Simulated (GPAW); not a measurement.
Planning a run of GPAW 26.7.0 on KF (Carobbiite). The input:

```python
import json
import numpy as np
from gpaw.mpi import world
from gpaw.response.g0w0 import G0W0

gw = G0W0('full.gpw',
    filename='gw',
    kpts=[0],
    bands=(6, 10),
    ecut=100,
    nbands=86,
    integrate_gamma='WS',
    ppa=True)
gw.calculate()
res = {mode: {k: v for k, v in r.items() if k != 'sigma_eskwn'}
       for mode, r in gw.all_results.items()}

if world.rank == 0:
    with open('result.json', 'w') as f:
        json.dump(res, f, default=lambda x: x.tolist())
```

```sh
mpirun -n 4 gpaw python run.py
```

The stored states that it reads are on a 6×6×6 mesh. It takes space group Fm-3m (No. 225, cubic). The conventional cell has a = 5.344 Å, b = 5.344 Å, c = 5.344 Å, α = 90.00°, β = 90.00°, γ = 90.00°. Nearest to K lie 6 F at 2.67 Å. F has 6 K at 2.67 Å nearest. Farther neighbours and most contacts between anions are not listed.

Q: How long will it take on 4 MPI ranks of Arm Neoverse V2, shared host, and how much memory?

It took 62 s; on shared hardware allow 31 s to 2.1 min. Peak host memory was 1.0 GiB.

The screening grows as filled bands × empty bands × pairs of k points, times the square of the screening basis for the matrix.

[Paths, hosts, dates, memory and timing lines, banners, echoed tables and standing remarks are left out of the program output.]

[Logs are printed without paths, hosts, clocks, repeated set-up lines and the standing remarks that a program may print on its own settings, such as how far it seeks lower states.]

[Runs of the session that timed out or met a known fault of the program may be left out.]

[Hosts, paths, dates, database ids (printed as entryN), source tags and the programs' standing remarks are cut or masked in the printed files.]
